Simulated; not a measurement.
Computed results, one entry a study.

### Al3Ni5 (Cmmm): relaxation for a chemical potential

The structure is orthorhombic, space group Cmmm (No. 65). The conventional cell has a = 6.578 Å, b = 7.397 Å, c = 3.730 Å, α = 90.00°, β = 90.00°, γ = 90.00°. Nearest to Al lie 8 Ni at 2.37 to 2.47 Å. Al has 10 Ni at 2.44 to 2.54 Å nearest. Nearest to Ni lie 8 Ni at 2.47 to 2.60 Å and 4 Al at 2.48 Å. Ni has 6 Al at 2.47 to 2.50 Å and 6 Ni at 2.47 to 2.63 Å nearest. Nearest to Ni lie 6 Al at 2.37 to 2.54 Å and 6 Ni at 2.60 to 2.63 Å. Farther neighbours are not listed.

```yaml
method: plane-wave PAW DFT, r2SCAN; relaxation of a reference phase for chemical potentials; PAW set soft_1
program: unnamed code
settings: cutoff 500 eV, 8×8×10 k-mesh, smearing width 0.05 eV, PAW set soft 1
cost: 1 run, 1.9 min in all on 4 threads of Arm Neoverse V2, shared host (the runs of this entry)
notes: This run has no spin polarisation, although Ni can carry a moment.
formation_energy_from_al_fcc_and_ni_fcc: -0.557 eV/atom
volume_per_atom_start_and_end: 11.30 and 11.34 Å³
cell_vectors_at_the_end_lengths: 4.950, 4.950, 3.730 Å
```

The cell grew by 0.4 % in volume. The energy per atom is on the program's own zero and has a meaning only in differences between runs alike.

[Logs are printed without paths, hosts, clocks, repeated set-up lines and the standing remarks that a program may print on its own settings, such as how far it seeks lower states.]

[Hosts, paths, dates, database ids (printed as entryN), source tags and the programs' standing remarks are cut or masked in the printed files.]
